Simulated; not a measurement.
# K3ClO (Pnma): relaxation for a chemical potential

Aim: the relaxed structure and energy per atom of K3ClO (Pnma), a reference for formation energies.

Program: an electronic-structure code. Level of theory: plane-wave PAW DFT, PBEsol; relaxation of a reference phase for chemical potentials; PAW set soft_1. Results are calculated unless marked as measured.

### Step 1. Starting point

It takes space group Pnma (No. 62, orthorhombic). The conventional cell has a = 7.312 Å, b = 10.230 Å, c = 7.162 Å, α = 90.00°, β = 90.00°, γ = 90.00°. K has 2 O at 2.61 Å and 2 Cl at 3.19 to 3.20 Å nearest. Nearest to K lie 2 O at 2.62 to 2.63 Å and 3 Cl at 3.18 to 3.52 Å. Nearest to Cl lie 8 K at 3.18 to 3.52 Å. Nearest to O lie 6 K at 2.61 to 2.63 Å. Farther neighbours and most contacts between anions are not listed.

### Step 2. Reference phase

Cell and atoms are relaxed together, until forces and stress fall under their thresholds.

pbesol/input.yaml

```yaml
crystal:
  lattice:
    - [7.311947, 0.0, 0.0]
    - [0.0, 10.2299092, 0.0]
    - [0.0, 0.0, 7.1619544]
  atoms:
    - { symbol: K, position: [0.47664304, 0.75, 0.06827023] }
    - { symbol: K, position: [0.79557539, 0.53605567, 0.79622409] }
    - { symbol: K, position: [0.97664304, 0.75, 0.43172977] }
    - { symbol: K, position: [0.70442461, 0.46394433, 0.29622409] }
    - { symbol: K, position: [0.29557539, 0.96394433, 0.70377591] }
    - { symbol: K, position: [0.29557539, 0.53605567, 0.70377591] }
    - { symbol: K, position: [0.20442461, 0.46394433, 0.20377591] }
    - { symbol: K, position: [0.52335696, 0.25, 0.93172977] }
    - { symbol: K, position: [0.20442461, 0.03605567, 0.20377591] }
    - { symbol: K, position: [0.02335696, 0.25, 0.56827023] }
    - { symbol: K, position: [0.70442461, 0.03605567, 0.29622409] }
    - { symbol: K, position: [0.79557539, 0.96394433, 0.79622409] }
    - { symbol: Cl, position: [0.45450569, 0.25, 0.49139192] }
    - { symbol: Cl, position: [0.95450569, 0.25, 0.00860808] }
    - { symbol: Cl, position: [0.54549431, 0.75, 0.50860808] }
    - { symbol: Cl, position: [0.04549431, 0.75, 0.99139192] }
    - { symbol: O, position: [0.5, 0.5, 0.0] }
    - { symbol: O, position: [0.0, 0.0, 0.5] }
    - { symbol: O, position: [0.0, 0.5, 0.5] }
    - { symbol: O, position: [0.5, 0.0, 0.0] }
basis:
  ecutwfc: 420
  xc_grid: 2
hamiltonian:
  xc: pbesol
  pseudopotentials: { kind: paw, paw: { folder: soft_1 }, xc_functional: pbe }
kpoints:
  mp_grid: { grid: [4, 3, 4] }
scf:
  occupations: { method: fermi_dirac, width: 0.01 }
  max_iter: 150
output:
  forces: true
  stress: true
relax:
  f_tol: 0.01
  max_steps: 60
  cell: {}
checkpoint:
  write: "../pbesol.run"
  compress: false
  write_wavefunctions: false
  write_every: 100000
```

Command:

```bash
dft run input.yaml --threads 4 --pin off --max-ram 7536MiB --backend cpu --events-out ev --progress --plain --runs-dir out
```

Numbers of over 12 decimals in the logs are rounded to 6 here.

Log:

```text
[... repeated set-up lines and file paths are left out, and long positions are rounded to six places ...]
Engine: dft, aarch64-unknown-linux-gnu
Pseudopotentials: kind: paw
Pseudopotential: K, paw, valence charge 9, recommended cutoff 420 eV (normal), soft_1/K.paw
Pseudopotential: Cl, paw, valence charge 7, recommended cutoff 420 eV (normal), soft_1/Cl.paw
Pseudopotential: O, paw, valence charge 6, recommended cutoff 420 eV (normal), soft_1/O.paw
Functional definition: PBEsol
  exchange = pbesol_x
  correlation = pbesol_c
Crystal: 20 atoms, lattice volume = 535.718 Å³
Basis set: ecut = 420 eV, 10441 PW (Γ), exchange–correlation on 100×144×96 points (8 copies of the dense FFT grid, shifted against one another)
Bands: 100, of which v1, the nominal top of the filled ones, is band 80 counted from 1 (79 counted from 0)
Symmetry: 8 space group operations
Space group: Pnma (ITA 62), of the structure as read, at distance tolerance 8.1e-5 Å
k-points: 18 of 48
Non-local potential: K, projectors of the file, l = 0: 3, l = 1: 2, l = 2: 2
Non-local potential: Cl, projectors of the file, l = 0: 2, l = 1: 2, l = 2: 1
Non-local potential: O, projectors of the file, l = 0: 2, l = 1: 2, l = 2: 1
PAW form: soft (Blöchl's): semilocal exchange-correlation on the pseudo side does not see the compensation charge
PAW frozen core: K, regenerated for the run's functional, and the local potential with it (the file was generated under x = pbe(κ = 0.804, μ = 0.219515), c = pbe(β = 0.066725))
PAW frozen core: Cl, regenerated for the run's functional, and the local potential with it (the file was generated under x = pbe(κ = 0.804, μ = 0.219515), c = pbe(β = 0.066725))
PAW frozen core: O, regenerated for the run's functional, and the local potential with it (the file was generated under x = pbe(κ = 0.804, μ = 0.219515), c = pbe(β = 0.066725))
PAW one-centre angular grid: K, 110 points (default); XC on 64 Gauss nodes
PAW one-centre angular grid: Cl, 110 points (default); XC on 64 Gauss nodes
PAW one-centre angular grid: O, 110 points (default); XC on 64 Gauss nodes
Initial density: superposition of atomic densities (chi_scale 0.1, normalization cell, long waves kept (reshape's long-wave potential 0.00 eV rms))
Initial wavefunctions: pseudopotential atomic-orbital guess
Functional: x = pbesol(κ = 0.804, μ = 0.123457), c = pbesol(β = 0.046)
SCF iter   1: F=—  HF=-24708.285492 eV  |F-HF|=—  |Δ(HF+E_count)|=         —  Δρ=6.41e-2  dr2=3.46e1  ethr=3.10e-3  ⟨swp⟩=8.0  Hψ=8466  notcnv=0  defer=99
preconditioner: auto → Resta (q_TF=auto, 2.231 Å⁻¹)  ε∞=2.8  [insulator: Δε(μ)=1.555 eV  Ē_g=14.006 eV  σ=0.010 eV  W_gap=1.00  n_scr=106 (ndim 8)  ℏωp=18.7 eV  f_vac=0.000  D(μ)=0.00/eV (n_scr^D=0)  ε∞_Penn≈2.8]
SCF iter   2: F=—  HF=-24698.497600 eV  |F-HF|=—  |Δ(HF+E_count)|=    9.79e0  Δρ=1.98e-2  dr2=5.47e0  ethr=3.10e-3  ⟨swp⟩=3.7  Hψ=4192  notcnv=0  defer=269
SCF iter   3: F=—  HF=-24697.366516 eV  |F-HF|=—  |Δ(HF+E_count)|=    1.13e0  Δρ=1.80e-2  dr2=1.85e0  ethr=3.10e-3  ⟨swp⟩=2.8  Hψ=2509  notcnv=0  defer=269
SCF iter   4: F=—  HF=-24696.961536 eV  |F-HF|=—  |Δ(HF+E_count)|=   4.05e-1  Δρ=5.41e-3  dr2=3.64e-1  ethr=1.16e-3  ⟨swp⟩=2.2  Hψ=2483  notcnv=0  defer=269
SCF iter   5: F=—  HF=-24696.962488 eV  |F-HF|=—  |Δ(HF+E_count)|=   9.52e-4  Δρ=1.59e-3  dr2=1.86e-2  ethr=2.27e-4  ⟨swp⟩=3.1  Hψ=2135  notcnv=0  defer=269
SCF iter   6: F=—  HF=-24696.975468 eV  |F-HF|=—  |Δ(HF+E_count)|=   1.30e-2  Δρ=4.88e-4  dr2=1.77e-3  ethr=1.16e-5  ⟨swp⟩=3.1  Hψ=3477  notcnv=0  defer=269
SCF iter   7: F=—  HF=-24696.978030 eV  |F-HF|=—  |Δ(HF+E_count)|=   2.56e-3  Δρ=9.18e-5  dr2=6.95e-5  ethr=1.11e-6  ⟨swp⟩=3.2  Hψ=2930  notcnv=0  defer=269
SCF iter   8: F=—  HF=-24696.977843 eV  |F-HF|=—  |Δ(HF+E_count)|=   1.87e-4  Δρ=2.69e-5  dr2=4.87e-6  ethr=4.35e-8  ⟨swp⟩=2.0  Hψ=2844  notcnv=0  defer=269
SCF iter   9: F=—  HF=-24696.977848 eV  |F-HF|=—  |Δ(HF+E_count)|=   5.14e-6  Δρ=8.25e-6  dr2=3.04e-7  ethr=3.04e-9  ⟨swp⟩=2.0  Hψ=2737  notcnv=0  defer=269
SCF iter  10: F=-24696.977848 eV  HF=-24696.977848 eV  |F-HF|=2.90e-8  |Δ(HF+E_count)|=   2.28e-7  Δρ=1.91e-6  dr2=2.37e-8  ethr=6.25e-11  ⟨swp⟩=4.0  Hψ=5793  notcnv=0
SCF 1 converged in 10 iterations: F = -24696.977848 eV  dr2 = 2.37e-8
  greatest PAW one-centre occupation: 0.987 electrons in one spin orbital (limit 2), on the K atom at site 9 (counted from 0), in its partial waves of l = 0
relax step   1: F+E_penalty+E_count = -24696.97784811 eV  Δ(F+E_penalty+E_count) = +0.000e0 eV  max|allowed force component| = 1.504e-2 eV/Å  Δτ_max = 0.0000 Å  P = -0.409 GPa  Ω = 535.718 Å³  (10 SCF iters, dr2 threshold 1.00e-7 eV, accepted)
[... the SCF cycles and remarks between the steps are left out from here to the last step ...]
relax step   2: F+E_penalty+E_count = -24696.99334042 eV  Δ(F+E_penalty+E_count) = -1.549e-2 eV  max|allowed force component| = 2.341e-2 eV/Å  Δτ_max = 0.0185 Å  P = +0.016 GPa  Ω = 526.075 Å³  energy of the carried Pulay correction = +3.528e-3 eV  (7 SCF iters, dr2 threshold 4.96e-7 eV, accepted)
relax step   3: F+E_penalty+E_count = -24696.99529588 eV  Δ(F+E_penalty+E_count) = -1.955e-3 eV  max|allowed force component| = 1.865e-2 eV/Å  Δτ_max = 0.0159 Å  P = +0.011 GPa  Ω = 525.967 Å³  energy of the carried Pulay correction = +3.568e-3 eV  (7 SCF iters, dr2 threshold 3.42e-8 eV, accepted)
relax step   4: F+E_penalty+E_count = -24696.99863728 eV  Δ(F+E_penalty+E_count) = -3.341e-3 eV  max|allowed force component| = 1.114e-2 eV/Å  Δτ_max = 0.0369 Å  P = -0.001 GPa  Ω = 526.276 Å³  energy of the carried Pulay correction = +3.453e-3 eV  (8 SCF iters, dr2 threshold 2.17e-8 eV, accepted)
relax step   5: F+E_penalty+E_count = -24696.99998422 eV  Δ(F+E_penalty+E_count) = -1.347e-3 eV  max|allowed force component| = 4.913e-3 eV/Å  Δτ_max = 0.0215 Å  P = +0.002 GPa  Ω = 526.157 Å³  energy of the carried Pulay correction = +3.497e-3 eV  (7 SCF iters, dr2 threshold 7.75e-9 eV, accepted)
relax step   6: F+E_penalty+E_count = -24697.00010583 eV  Δ(F+E_penalty+E_count) = -1.216e-4 eV  max|allowed force component| = 2.376e-3 eV/Å  Δτ_max = 0.0114 Å  P = -0.000 GPa  Ω = 526.220 Å³  energy of the carried Pulay correction = +3.474e-3 eV  (8 SCF iters, accepted)
Initial wavefunctions: pseudopotential atomic-orbital guess (no wavefunctions were taken with the density)
iter 1 solved again at ethr=4.61e-8 eV; its pass at ethr=3.10e-3 eV (dr2=7.37e-5 eV) is discarded
SCF iter   1: F=—  HF=-24696.997212 eV  |F-HF|=—  |Δ(HF+E_count)|=         —  Δρ=4.60e-5  dr2=1.62e-6  ethr=4.61e-8  ⟨swp⟩=9.4  Hψ=15529  notcnv=0  defer=3
SCF iter   2: F=—  HF=-24696.996972 eV  |F-HF|=—  |Δ(HF+E_count)|=   2.40e-4  Δρ=2.22e-5  dr2=8.58e-7  ethr=1.02e-9  ⟨swp⟩=2.0  Hψ=3157  notcnv=0  defer=3
SCF iter   3: F=—  HF=-24696.996973 eV  |F-HF|=—  |Δ(HF+E_count)|=   6.43e-7  Δρ=1.30e-5  dr2=2.42e-7  ethr=5.36e-10  ⟨swp⟩=2.0  Hψ=2911  notcnv=0  defer=3
SCF iter   4: F=—  HF=-24696.996973 eV  |F-HF|=—  |Δ(HF+E_count)|=   1.96e-7  Δρ=8.03e-7  dr2=1.12e-9  ethr=1.51e-10  ⟨swp⟩=2.0  Hψ=2911  notcnv=0  defer=3
SCF iter   5: F=-24696.996973 eV  HF=-24696.996973 eV  |F-HF|=4.37e-11  |Δ(HF+E_count)|=   1.50e-9  Δρ=1.94e-7  dr2=1.15e-10  ethr=1.00e-12  ⟨swp⟩=5.0  Hψ=5421  notcnv=0
SCF 7 converged in 5 iterations: F = -24696.996973 eV  dr2 = 1.15e-10
relax step   7: F+E_penalty+E_count = -24696.99697297 eV  Δ(F+E_penalty+E_count) = +3.133e-3 eV  max|allowed force component| = 2.396e-3 eV/Å  Δτ_max = 0.0000 Å  P = -0.011 GPa  Ω = 526.220 Å³  stress off target by 1.45e-2 GPa  SCF on the basis re-selected at this cell (its energy is not comparable with the rows above)  (5 SCF iters)
basis re-selected at this cell: Δ(F+E_penalty+E_count) = +3.133e-3 eV, ΔP = -0.011 GPa vs the last step (what re-selecting the basis moved, of the pressure what is left beyond the Pulay correction that the steps carried, after the strain that the cell walked [...]
SCF converged after 5 iterations
Free energy (F): -24696.996973 eV
Harris-Foulkes:  -24696.996973 eV  (|F-HF|=4.37e-11)
Internal energy: -24696.996973 eV  (E = F + TS)
E sigma→0 (E₀):  -24696.996973 eV
Fermi energy:    5.180537 eV
--- Per-component energies (eV) ---
  E_band       = -1286.311781
  E_kinetic    = 4342.490867
  E_local      = -9468.121552  (includes V_loc(G=0)·N_el)
  E_nonlocal   = 501.274454
  E_hartree    = 3342.938175
  E_xc         = -2320.924502
  E_vxc        = -2807.343548  (∫ρ·V_xc dr)
  E_paw        = -12335.842045  (= ΣΔE_a)
  E_vpaw       = -540.492172  (= ΣTr[D̂ρ^β])
  E_aug_tail   = 0.003382  (compensation charges beyond the density's cutoff)
  E_ewald      = -8760.565255
  E_core_change = 1.749504  (= ΣΔE_core)
  E_smearing   = -0.000000  (= −TS)
  E_closure    = -0.000000  (closes the sum)
  Σ components = -24696.996973   (vs F -24696.996973, Δ=0.00e0)
--- Forces (eV/Å), atoms counted from 1 ---
  atom   1  K      0.00020322    -0.00000000    -0.00109475
  atom   2  K     -0.00001268     0.00058282     0.00071966
  atom   3  K      0.00020322     0.00000000     0.00109475
  atom   4  K      0.00001268    -0.00058282     0.00071966
  atom   5  K     -0.00001268    -0.00058282    -0.00071966
  atom   6  K     -0.00001268     0.00058282    -0.00071966
  atom   7  K      0.00001268    -0.00058282    -0.00071966
  atom   8  K     -0.00020322     0.00000000     0.00109475
  atom   9  K      0.00001268     0.00058282    -0.00071966
  atom  10  K     -0.00020322     0.00000000    -0.00109475
  atom  11  K      0.00001268     0.00058282     0.00071966
  atom  12  K     -0.00001268    -0.00058282     0.00071966
  atom  13  Cl     0.00239559     0.00000000    -0.00137154
  atom  14  Cl     0.00239559     0.00000000     0.00137154
  atom  15  Cl    -0.00239559     0.00000000     0.00137154
  atom  16  Cl    -0.00239559     0.00000000    -0.00137154
  atom  17  O      0.00000000     0.00000000    -0.00000000
  atom  18  O      0.00000000    -0.00000000    -0.00000000
  atom  19  O      0.00000000     0.00000000     0.00000000
  atom  20  O      0.00000000    -0.00000000     0.00000000
  max |Σ_I F_I| component: 2.17e-19 eV/Å
--- Stress (GPa, compression-positive) ---
       -0.013536       0.000000       0.000000
        0.000000      -0.014501       0.000000
        0.000000       0.000000      -0.006245
  P = ⅓ Tr σ = -0.0114 GPa (-0.114 kbar)
--- Relaxed structure (6 steps of the walk, 6 accepted, 1 SCFs on fresh bases) ---
  F+E_penalty+E_count = -24696.99697297 eV   max|allowed force component| = 2.396e-3 eV/Å   (the final SCF, on the basis selected at the relaxed cell)
  cell:  # Å, volume = 526.2198 Å³
    - [7.288211, 0.0, 0.0]
    - [0.0, 10.143404, 0.0]
    - [0.0, 0.0, 7.118074]
  atoms:
    - { symbol: K, position: [0.474297, 0.750000, 0.077122] }
    - { symbol: K, position: [0.789989, 0.540972, 0.790883] }
    - { symbol: K, position: [0.974297, 0.750000, 0.422878] }
    - { symbol: K, position: [0.710011, 0.459028, 0.290883] }
    - { symbol: K, position: [0.289989, 0.959028, 0.709117] }
    - { symbol: K, position: [0.289989, 0.540972, 0.709117] }
    - { symbol: K, position: [0.210011, 0.459028, 0.209117] }
    - { symbol: K, position: [0.525703, 0.250000, 0.922878] }
    - { symbol: K, position: [0.210011, 0.040972, 0.209117] }
    - { symbol: K, position: [0.025703, 0.250000, 0.577122] }
    - { symbol: K, position: [0.710011, 0.040972, 0.290883] }
    - { symbol: K, position: [0.789989, 0.959028, 0.790883] }
    - { symbol: Cl, position: [0.452421, 0.250000, 0.487057] }
    - { symbol: Cl, position: [0.952421, 0.250000, 0.012943] }
    - { symbol: Cl, position: [0.547579, 0.750000, 0.512943] }
    - { symbol: Cl, position: [0.047579, 0.750000, 0.987057] }
    - { symbol: O, position: [0.500000, 0.500000, 0] }
    - { symbol: O, position: [0, 0, 0.5] }
    - { symbol: O, position: [0, 0.500000, 0.5] }
    - { symbol: O, position: [0.500000, 0, 0] }
```

Elapsed: 88 s, on 4 threads of Arm Neoverse V2, shared host; peak memory 1.7 GiB; 5.8 min of CPU time.

Step by step:

| step | energy less that of the first step (eV) | largest force component (eV/Å) | pressure (GPa) | volume (Å³) |
| --- | --- | --- | --- | --- |
| 1 | 0.0000 | 0.0150 | -0.41 | 535.72 |
| 2 | -0.0155 | 0.0234 | 0.02 | 526.08 |
| 3 | -0.0174 | 0.0187 | 0.01 | 525.97 |
| 4 | -0.0208 | 0.0111 | 0.00 | 526.28 |
| 5 | -0.0221 | 0.0049 | 0.00 | 526.16 |
| 6 | -0.0223 | 0.0024 | 0.00 | 526.22 |
| 7* | -0.0191 | 0.0024 | -0.01 | 526.22 |

Relaxation steps marked * repeat the geometry before them on a plane-wave basis chosen anew for their cell, so energy and pressure can jump there.

The run keeps the 8 symmetry operations that it works with, so distortions that break them were not tested.

| conventional cell, symmetrised | before | after | change |
| --- | --- | --- | --- |
| a (Å) | 7.312 | 7.288 | -0.3 % |
| b (Å) | 10.230 | 10.143 | -0.8 % |
| c (Å) | 7.162 | 7.118 | -0.6 % |
| volume (Å³/atom) | 26.79 | 26.31 | -1.8 % |

The atoms that moved most (Å, as changes of fractional coordinates times the final cell):

```
atom      dx      dy      dz  length
  K9   0.041   0.050   0.038   0.075
  K6  -0.041   0.050   0.038   0.075
  K5  -0.041  -0.050   0.038   0.075
  K7   0.041  -0.050   0.038   0.075
 K11   0.041   0.050  -0.038   0.075
  K2  -0.041   0.050  -0.038   0.075
  K4   0.041  -0.050  -0.038   0.075
 K12  -0.041  -0.050  -0.038   0.075
```

The relaxed structure:

```xyz
20
Lattice="7.2882 0.0000 0.0000 0.0000 10.1434 0.0000 0.0000 0.0000 7.1181" Properties=species:S:1:pos:R:3 pbc="T T T"
K     3.4568    7.6076    0.5490
K     5.7576    5.4873    5.6296
K     7.1009    7.6076    3.0101
K     5.1747    4.6561    2.0705
K     2.1135    9.7278    5.0475
K     2.1135    5.4873    5.0475
K     1.5306    4.6561    1.4885
K     3.8314    2.5359    6.5691
K     1.5306    0.4156    1.4885
K     0.1873    2.5359    4.1080
K     5.1747    0.4156    2.0705
K     5.7576    9.7278    5.6296
Cl    3.2973    2.5359    3.4669
Cl    6.9414    2.5359    0.0921
Cl    3.9909    7.6076    3.6512
Cl    0.3468    7.6076    7.0259
O     3.6441    5.0717    0.0000
O     0.0000    0.0000    3.5590
O     0.0000    5.0717    3.5590
O     3.6441    0.0000    0.0000
```

This step gave:

```yaml
energy_per_atom_on_the_program_s_zero: -1234.8498 eV
```

The relaxation ends with a largest force component of 0.0024 eV/Å and a pressure of -0.01 GPa.

### Step 3. What came out

```yaml
formation_energy_from_k_bcc_cl_cl2_molecule_and_o_o2_molecule: -1.431 eV/atom
volume_per_atom_start_and_end: 26.79 and 26.31 Å³
cell_vectors_at_the_end_lengths: 7.288, 10.143, 7.118 Å
```

What this shows: The cell shrank by 1.8 % in volume. First to last step the energy falls by 0.019 eV, across changes of basis; the largest move, 0.07 Å, is that of K9 and 7 other atoms alike. The energy per atom is on the program's own zero and has a meaning only in differences between runs alike.

[Logs are printed without paths, hosts, clocks, repeated set-up lines and the standing remarks that a program may print on its own settings, such as how far it seeks lower states.]

[Elemental Th, Pa, Ac and Ra were run at their measured lattice, without relaxation.]

[Hosts, paths, dates, database ids (printed as entryN), source tags and the programs' standing remarks are cut or masked in the printed files.]
